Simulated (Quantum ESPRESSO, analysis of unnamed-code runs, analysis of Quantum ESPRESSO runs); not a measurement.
## U centre (hydride ion on a halide site) in NaI: local vibrational mode against experiment (Quantum ESPRESSO)

Aim: the local vibrational mode of the U centre (hydride ion on a halide site) in NaI, to be set beside the measurement. Set-up: PBE, GBRV 1.5 PBE, cutoffs x 0.3, 32-site cell, PBE lattice, k: 2x2x2 shifted. The model is a cell of 32 host atoms with 1 I taken out and 1 H put in. The frequencies come from force constants among the defect atom and its neighbours, with the masses of the isotopes named.

**The experiment.** Threefold local mode of H-: 426.8 cm⁻¹, by infrared absorption (4.2-77 K) (quoted in “Electronic Absorption and Internal and External Vibrational Data of Atomic and Molecular Ions Doped in Alkali Halide Crystals (NSRDS-NBS 52)”, 1974, S. C. Jain, A. V. R. Warrier, S. K. Agarwal, quoting earlier work (1969)). Threefold local mode of D-: 318.5 cm⁻¹, by infrared absorption (4.2-77 K) (quoted in “Electronic Absorption and Internal and External Vibrational Data of Atomic and Molecular Ions Doped in Alkali Halide Crystals (NSRDS-NBS 52)”, 1974, S. C. Jain, A. V. R. Warrier, S. K. Agarwal, quoting earlier work (1969)). The runs below try to reproduce this.

Calculated with Quantum ESPRESSO 7.5; Quantum ESPRESSO plane-wave DFT, PBE, GBRV 1.5 PBE potentials; relaxation of all atoms of a defect supercell.

## 1. The structure

The cell holds 32 atoms: 16 Na, 15 I and 1 H. Its edges and angles: a = 8.921 Å, b = 8.921 Å, c = 8.921 Å, α = 109.5°, β = 109.5°, γ = 109.5°. It derives from NaI (space group Fm-3m). Nearest the centre at fractional (0.500, 0.500, 0.500): H27 at 0.00 Å, Na7 at 2.58 Å, Na15 at 2.58 Å, Na6 at 2.58 Å, Na10 at 2.58 Å, Na16 at 2.58 Å, Na12 at 2.58 Å, I26 at 3.64 Å.

The host's primitive cell comes from a first run (Quantum ESPRESSO plane-wave DFT, PBE, GBRV 1.5 PBE potentials; relaxation of cell and atoms of a defect-free cell): vectors of 3.642, 3.642 and 3.642 Å. That is 17.08 Å³ an atom, 49.6 % under the diffraction cell's volume. The supercell is built on it.

## 2. Relaxation, charge 0

Every later number rests on the structure around the defect, so the atoms are relaxed at the host's lattice first.

pw.in

```
&CONTROL
  calculation = 'relax'
  prefix = 'pwscf'
  outdir = './tmp'
  pseudo_dir = './pseudo'
  tprnfor = .true.
  disk_io = 'low'
  nstep = 70
  forc_conv_thr = 0.00039
  etot_conv_thr = 0.0001
/
&SYSTEM
  ibrav = 0
  nat = 32
  ntyp = 3
  ecutwfc = 14
  ecutrho = 108
  nbnd = 129
  occupations = 'smearing'
  smearing = 'fd'
  degauss = 0.00073499
/
&ELECTRONS
  conv_thr = 3d-08
  electron_maxstep = 100
  mixing_beta = 0.5
/
&IONS
  ion_dynamics = 'bfgs'
/
ATOMIC_SPECIES
Na    22.9898 na_pbe_v1.5.uspp.F.UPF
I    126.9045 i_pbe_v1.uspp.F.UPF
H      1.0080 h_pbe_v1.4.uspp.F.UPF
CELL_PARAMETERS angstrom
  -5.1507601758    5.1507601758    5.1507601758
   5.1507601758   -5.1507601758    5.1507601758
   5.1507601758    5.1507601758   -5.1507601758
ATOMIC_POSITIONS crystal
Na     0.0000000000    0.0000000000    0.0000000000
Na     0.0000000000    0.2500000000    0.7500000000
Na     0.0000000000    0.5000000000    0.5000000000
Na     0.0000000000    0.7500000000    0.2500000000
Na     0.2500000000    0.0000000000    0.7500000000
Na     0.2500000000    0.2500000000    0.5000000000
Na     0.2500000000    0.5000000000    0.2500000000
Na     0.2500000000    0.7500000000    0.0000000000
Na     0.5000000000    0.0000000000    0.5000000000
Na     0.5000000000    0.2500000000    0.2500000000
Na     0.5000000000    0.5000000000    0.0000000000
Na     0.5000000000    0.7500000000    0.7500000000
Na     0.7500000000    0.0000000000    0.2500000000
Na     0.7500000000    0.2500000000    0.0000000000
Na     0.7500000000    0.5000000000    0.7500000000
Na     0.7500000000    0.7500000000    0.5000000000
I      0.0000000000    0.0000000000    0.5000000000
I      0.0000000000    0.2500000000    0.2500000000
I      0.0000000000    0.5000000000    0.0000000000
I      0.0000000000    0.7500000000    0.7500000000
I      0.2500000000    0.0000000000    0.2500000000
I      0.2500000000    0.2500000000    0.0000000000
I      0.2500000000    0.5000000000    0.7500000000
I      0.2500000000    0.7500000000    0.5000000000
I      0.5000000000    0.0000000000    0.0000000000
I      0.5000000000    0.2500000000    0.7500000000
H      0.5000000000    0.5000000000    0.5000000000
I      0.5000000000    0.7500000000    0.2500000000
I      0.7500000000    0.0000000000    0.7500000000
I      0.7500000000    0.2500000000    0.5000000000
I      0.7500000000    0.5000000000    0.2500000000
I      0.7500000000    0.7500000000    0.0000000000
K_POINTS automatic
2 2 2 1 1 1
```

Launch:

```console
OMP_NUM_THREADS=1 mpirun -n 4 pw.x -nk 2 -in pw.in > pw.out
```

Output:

```text
This program is part of the open-source Quantum ESPRESSO suite
     for quantum simulation of materials; please cite
         "P. Giannozzi et al., J. Phys.:Condens. Matter 21 395502 (2009);
         "P. Giannozzi et al., J. Phys.:Condens. Matter 29 465901 (2017);
         "P. Giannozzi et al., J. Chem. Phys. 152 154105 (2020);
          URL
     in publications or presentations arising from this work. More details at

     Message from routine setup:
     using ibrav=0 with symmetry is DISCOURAGED, use correct ibrav instead

     K-points division:     npool     =       2
     Subspace diagonalization in iterative solution of the eigenvalue problem:
     a serial algorithm will be used

     --------------------
     sticks:   dense  smooth     PW     G-vecs:    dense   smooth      PW
     Min        1148     597    172                35004    13053    2046
     Max        1149     598    173                35005    13054    2047
     Sum        2297    1195    345                70009    26107    4093

     Using Slab Decomposition

     bravais-lattice index     =            0
     lattice parameter (alat)  =      16.8590  a.u.
     unit-cell volume          =    3688.6766 (a.u.)^3
     number of atoms/cell      =           32
     number of atomic types    =            3
     number of electrons       =       250.00
     number of Kohn-Sham states=          129
     kinetic-energy cutoff     =      14.0000  Ry
     charge density cutoff     =     108.0000  Ry
     scf convergence threshold =      3.0E-08
     mixing beta               =       0.5000
     number of iterations used =            8  plain     mixing
     energy convergence thresh.=      1.0E-04
     force convergence thresh. =      3.9E-04
     Exchange-correlation=  SLA  PW   PBX  PBC
                           (   1   4   3   4   0   0   0)
     nstep                     =           70

     celldm(1)=  16.858962  celldm(2)=   0.000000  celldm(3)=   0.000000
     celldm(4)=   0.000000  celldm(5)=   0.000000  celldm(6)=   0.000000

     crystal axes: (cart. coord. in units of alat)
               a(1) = (  -0.577350   0.577350   0.577350 )
               a(2) = (   0.577350  -0.577350   0.577350 )
               a(3) = (   0.577350   0.577350  -0.577350 )

     reciprocal axes: (cart. coord. in units 2 pi/alat)
               b(1) = ( -0.000000  0.866025  0.866025 )
               b(2) = (  0.866025 -0.000000  0.866025 )
               b(3) = (  0.866025  0.866025  0.000000 )

     PseudoPot. # 1 for Na read from file:
     na_pbe_v1.5.uspp.F.UPF
     Pseudo is Ultrasoft, Zval =  9.0
     Generated by new atomic code, or converted to UPF format
     Using radial grid of  819 points,  5 beta functions with:
                l(1) =   0
                l(2) =   0
                l(3) =   1
                l(4) =   1
                l(5) =   2
     Q(r) pseudized with  8 coefficients,  rinner =    1.250   1.250   1.250
                                                       1.250   1.250

     PseudoPot. # 2 for I  read from file:
     i_pbe_v1.uspp.F.UPF
     Pseudo is Ultrasoft + core correction, Zval =  7.0
     Generated by new atomic code, or converted to UPF format
     Using radial grid of  893 points,  6 beta functions with:
                l(1) =   0
                l(2) =   0
                l(3) =   1
                l(4) =   1
                l(5) =   2
                l(6) =   2
     Q(r) pseudized with  8 coefficients,  rinner =    1.500   1.500   1.500
                                                       1.500   1.500

     PseudoPot. # 3 for H  read from file:
     h_pbe_v1.4.uspp.F.UPF
     Pseudo is Ultrasoft, Zval =  1.0
     Generated by new atomic code, or converted to UPF format
     Using radial grid of  615 points,  2 beta functions with:
                l(1) =   0
                l(2) =   0
     Q(r) pseudized with  8 coefficients,  rinner =    0.700

     atomic species   valence    mass     pseudopotential
     Na                9.00    22.98980     Na( 1.00)
     I                 7.00   126.90450     I ( 1.00)
     H                 1.00     1.00800     H ( 1.00)

     48 Sym. Ops., with inversion, found (36 have fractional translation)

   Cartesian axes

     site n.     atom                  positions (alat units)
         1        Na     tau(   1) = (   0.0000000   0.0000000   0.0000000  )
         2        Na     tau(   2) = (   0.5773503   0.2886751  -0.2886751  )
         3        Na     tau(   3) = (   0.5773503   0.0000000   0.0000000  )
         4        Na     tau(   4) = (   0.5773503  -0.2886751   0.2886751  )
         5        Na     tau(   5) = (   0.2886751   0.5773503  -0.2886751  )
         6        Na     tau(   6) = (   0.2886751   0.2886751   0.0000000  )
         7        Na     tau(   7) = (   0.2886751   0.0000000   0.2886751  )
         8        Na     tau(   8) = (   0.2886751  -0.2886751   0.5773503  )
         9        Na     tau(   9) = (   0.0000000   0.5773503   0.0000000  )
        10        Na     tau(  10) = (   0.0000000   0.2886751   0.2886751  )
        11        Na     tau(  11) = (   0.0000000   0.0000000   0.5773503  )
        12        Na     tau(  12) = (   0.5773503   0.2886751   0.2886751  )
        13        Na     tau(  13) = (  -0.2886751   0.5773503   0.2886751  )
        14        Na     tau(  14) = (  -0.2886751   0.2886751   0.5773503  )
        15        Na     tau(  15) = (   0.2886751   0.5773503   0.2886751  )
        16        Na     tau(  16) = (   0.2886751   0.2886751   0.5773503  )
        17        I      tau(  17) = (   0.2886751   0.2886751  -0.2886751  )
        18        I      tau(  18) = (   0.2886751   0.0000000   0.0000000  )
        19        I      tau(  19) = (   0.2886751  -0.2886751   0.2886751  )
        20        I      tau(  20) = (   0.8660254  -0.0000000   0.0000000  )
        21        I      tau(  21) = (   0.0000000   0.2886751   0.0000000  )
        22        I      tau(  22) = (   0.0000000   0.0000000   0.2886751  )
        23        I      tau(  23) = (   0.5773503   0.2886751   0.0000000  )
        24        I      tau(  24) = (   0.5773503  -0.0000000   0.2886751  )
        25        I      tau(  25) = (  -0.2886751   0.2886751   0.2886751  )
        26        I      tau(  26) = (   0.2886751   0.5773503   0.0000000  )
        27        H      tau(  27) = (   0.2886751   0.2886751   0.2886751  )
        28        I      tau(  28) = (   0.2886751  -0.0000000   0.5773503  )
        29        I      tau(  29) = (  -0.0000000   0.8660254   0.0000000  )
[...]
Check: negative core charge=   -0.000002

     Self-consistent Calculation

     iteration #  1     ecut=    14.00 Ry     beta= 0.50
     Davidson diagonalization with overlap
     ethr =  1.00E-06,  avg # of iterations =  5.0

     total energy              =   -2468.56040137 Ry
     estimated scf accuracy    <       0.05348126 Ry

[... 176 further cycles ...]
     iteration #  3     ecut=    14.00 Ry     beta= 0.50
     Davidson diagonalization with overlap
     ethr =  2.21E-08,  avg # of iterations =  2.0

     total energy              =   -2468.69400928 Ry
     estimated scf accuracy    <       0.00000086 Ry

     iteration #  4     ecut=    14.00 Ry     beta= 0.50
     Davidson diagonalization with overlap
     ethr =  3.44E-10,  avg # of iterations =  3.0

     total energy              =   -2468.69400938 Ry
     estimated scf accuracy    <       0.00000010 Ry

     iteration #  5     ecut=    14.00 Ry     beta= 0.50
     Davidson diagonalization with overlap
     ethr =  4.02E-11,  avg # of iterations =  3.0

     total energy              =   -2468.69400940 Ry
     estimated scf accuracy    <          8.7E-09 Ry

     iteration #  6     ecut=    14.00 Ry     beta= 0.50
     Davidson diagonalization with overlap
     ethr =  3.46E-12,  avg # of iterations =  3.0

     End of self-consistent calculation

          k = 0.4330 0.4330 0.4330 (  3244 PWs)   bands (ev):

[...]
14.4153

          k = 0.0000 0.0000 0.4330 (  3264 PWs)   bands (ev):

[...]
13.9569

     the Fermi energy is    10.5474 ev

!    total energy              =   -2468.69400941 Ry
     estimated scf accuracy    <          6.2E-10 Ry
     smearing contrib. (-TS)   =       0.00000000 Ry
     internal energy E=F+TS    =   -2468.69400941 Ry

     The total energy is F=E-TS. E is the sum of the following terms:
     one-electron contribution =    -922.41584339 Ry
     hartree contribution      =     565.12017588 Ry
     xc contribution           =    -950.05172648 Ry
     ewald contribution        =   -1161.34661542 Ry

     convergence has been achieved in   6 iterations

     Forces acting on atoms (cartesian axes, Ry/au):

[...]
Total force =     0.000961     Total SCF correction =     0.000043
     Energy error            =      6.3E-05 Ry
     Gradient error          =      3.9E-04 Ry/Bohr

     number of scf cycles    =  27
     number of bfgs steps    =  25

     energy             old  =   -2468.6939468243 Ry
     energy             new  =   -2468.6940094074 Ry

     CASE: energy            _new < energy            _old

     new trust radius        =       0.0018047673 bohr
     new conv_thr            =       0.0000000003 Ry

ATOMIC_POSITIONS (crystal)
[...]
NEW-OLD atomic charge density approx. for the potential

     Check: negative core charge=   -0.000002

     Self-consistent Calculation

     iteration #  1     ecut=    14.00 Ry     beta= 0.50
     Davidson diagonalization with overlap
     ethr =  1.00E-06,  avg # of iterations =  2.0

     Threshold (ethr) on eigenvalues was too large:
     Diagonalizing with lowered threshold

     Davidson diagonalization with overlap
     ethr =  1.29E-08,  avg # of iterations =  1.0

     total energy              =   -2468.69401362 Ry
     estimated scf accuracy    <       0.00003185 Ry

     iteration #  2     ecut=    14.00 Ry     beta= 0.50
     Davidson diagonalization with overlap
     ethr =  1.27E-08,  avg # of iterations =  2.0

     total energy              =   -2468.69401120 Ry
     estimated scf accuracy    <       0.00000639 Ry

     iteration #  3     ecut=    14.00 Ry     beta= 0.50
     Davidson diagonalization with overlap
     ethr =  2.55E-09,  avg # of iterations =  2.0

     total energy              =   -2468.69401160 Ry
     estimated scf accuracy    <       0.00000018 Ry

     iteration #  4     ecut=    14.00 Ry     beta= 0.50
     Davidson diagonalization with overlap
     ethr =  7.27E-11,  avg # of iterations =  2.0

     total energy              =   -2468.69401163 Ry
     estimated scf accuracy    <       0.00000003 Ry

     iteration #  5     ecut=    14.00 Ry     beta= 0.50
     Davidson diagonalization with overlap
     ethr =  1.03E-11,  avg # of iterations =  2.0

     total energy              =   -2468.69401163 Ry
     estimated scf accuracy    <          8.0E-10 Ry

     iteration #  6     ecut=    14.00 Ry     beta= 0.50
     Davidson diagonalization with overlap
     ethr =  3.20E-13,  avg # of iterations =  3.5

     End of self-consistent calculation

          k = 0.4330 0.4330 0.4330 (  3244 PWs)   bands (ev):

[...]
14.4148

          k = 0.0000 0.0000 0.4330 (  3264 PWs)   bands (ev):

[...]
-4.3922  -3.6431  -3.6431  -3.4389  -3.3854  -3.1023  -3.0919  -3.0919
    -2.9408  -2.7021  -2.7021  -2.5672  -2.5542  -2.4138  -2.3286   4.0660
     4.1321   4.4102   4.4102   4.6911   4.6911   4.7399   5.0396   5.0396
     5.1380   5.1497   5.5428   5.7137   5.7243   5.9425   5.9425   6.0588
     6.2352   6.2352   6.7617   6.7957   6.7957   7.0162   7.3289   7.5279
     7.6846   7.6846   7.6917   7.6987   7.7116   7.7681   7.7681   7.8414
     7.9129   7.9129   8.3426   8.3426   8.3706   8.5795   8.5941   8.7372
     8.7372   8.8338   8.8682   9.3588   9.3588  13.2908  13.8868  13.8868
    13.9561

     the Fermi energy is    10.5468 ev

!    total energy              =   -2468.69401163 Ry
     estimated scf accuracy    <          1.2E-10 Ry
     smearing contrib. (-TS)   =       0.00000000 Ry
     internal energy E=F+TS    =   -2468.69401163 Ry

     The total energy is F=E-TS. E is the sum of the following terms:
     one-electron contribution =    -922.50935547 Ry
     hartree contribution      =     565.16548010 Ry
     xc contribution           =    -950.05149648 Ry
     ewald contribution        =   -1161.29863978 Ry

     convergence has been achieved in   6 iterations

     Forces acting on atoms (cartesian axes, Ry/au):

[...]
atom   25 type  2   force =     0.00000000    0.00000000    0.00000000
     atom   26 type  2   force =    -0.00000000   -0.00001825    0.00001825
     atom   27 type  3   force =     0.00000000   -0.00000000    0.00000000
     atom   28 type  2   force =     0.00000000    0.00001825   -0.00001825
     atom   29 type  2   force =    -0.00001825    0.00000000   -0.00001825
     atom   30 type  2   force =     0.00001825   -0.00001825   -0.00000000
     atom   31 type  2   force =     0.00001825    0.00000000   -0.00001825
     atom   32 type  2   force =    -0.00001825   -0.00001825    0.00000000

     Total force =     0.000105     Total SCF correction =     0.000026
     SCF correction compared to forces is large: reduce conv_thr to get better values
     Energy error            =      2.2E-06 Ry
     Gradient error          =      2.3E-05 Ry/Bohr

     bfgs converged in  28 scf cycles and  26 bfgs steps
     (criteria: energy <  1.0E-04 Ry, force <  3.9E-04 Ry/Bohr)

     End of BFGS Geometry Optimization

     Final energy             =   -2468.6940116328 Ry

     File ./tmp/pwscf.bfgs deleted, as requested
Begin final coordinates

ATOMIC_POSITIONS (crystal)
[...]
I                0.5000000000        0.0000000000       -0.0000000000
I                0.5000000000        0.2518734375        0.7481265625
H                0.5000000000        0.5000000000        0.5000000000
I                0.5000000000        0.7481265625        0.2518734375
I                0.7481265625       -0.0037468751        0.7481265625
I                0.7481265625        0.2518734375        0.5000000000
I                0.7481265625        0.5000000000        0.2518734375
I                0.7481265625        0.7481265625       -0.0037468751
End final coordinates

=------------------------------------------------------------------------------=
   JOB DONE.
=------------------------------------------------------------------------------=
```

It took 4.3 min on 4 MPI ranks of Arm Neoverse V2, shared host; peak memory 0.63 GiB; 17 min of CPU time.

The run converged, but on settings that a careful run would not use, so its numbers are not the defect's.

(Continued in part 2 of 2.)

[Logs are printed without paths, hosts, clocks, repeated set-up lines and the standing remarks that a program may print on its own settings, such as how far it seeks lower states.]

[Hosts, paths, dates, database ids (printed as entryN), source tags and the programs' standing remarks are cut or masked in the printed files.]

[For some hosts the program warned that the k-mesh of the response run may be too coarse for force constants and the static dielectric constant; such warnings are not shown here.]
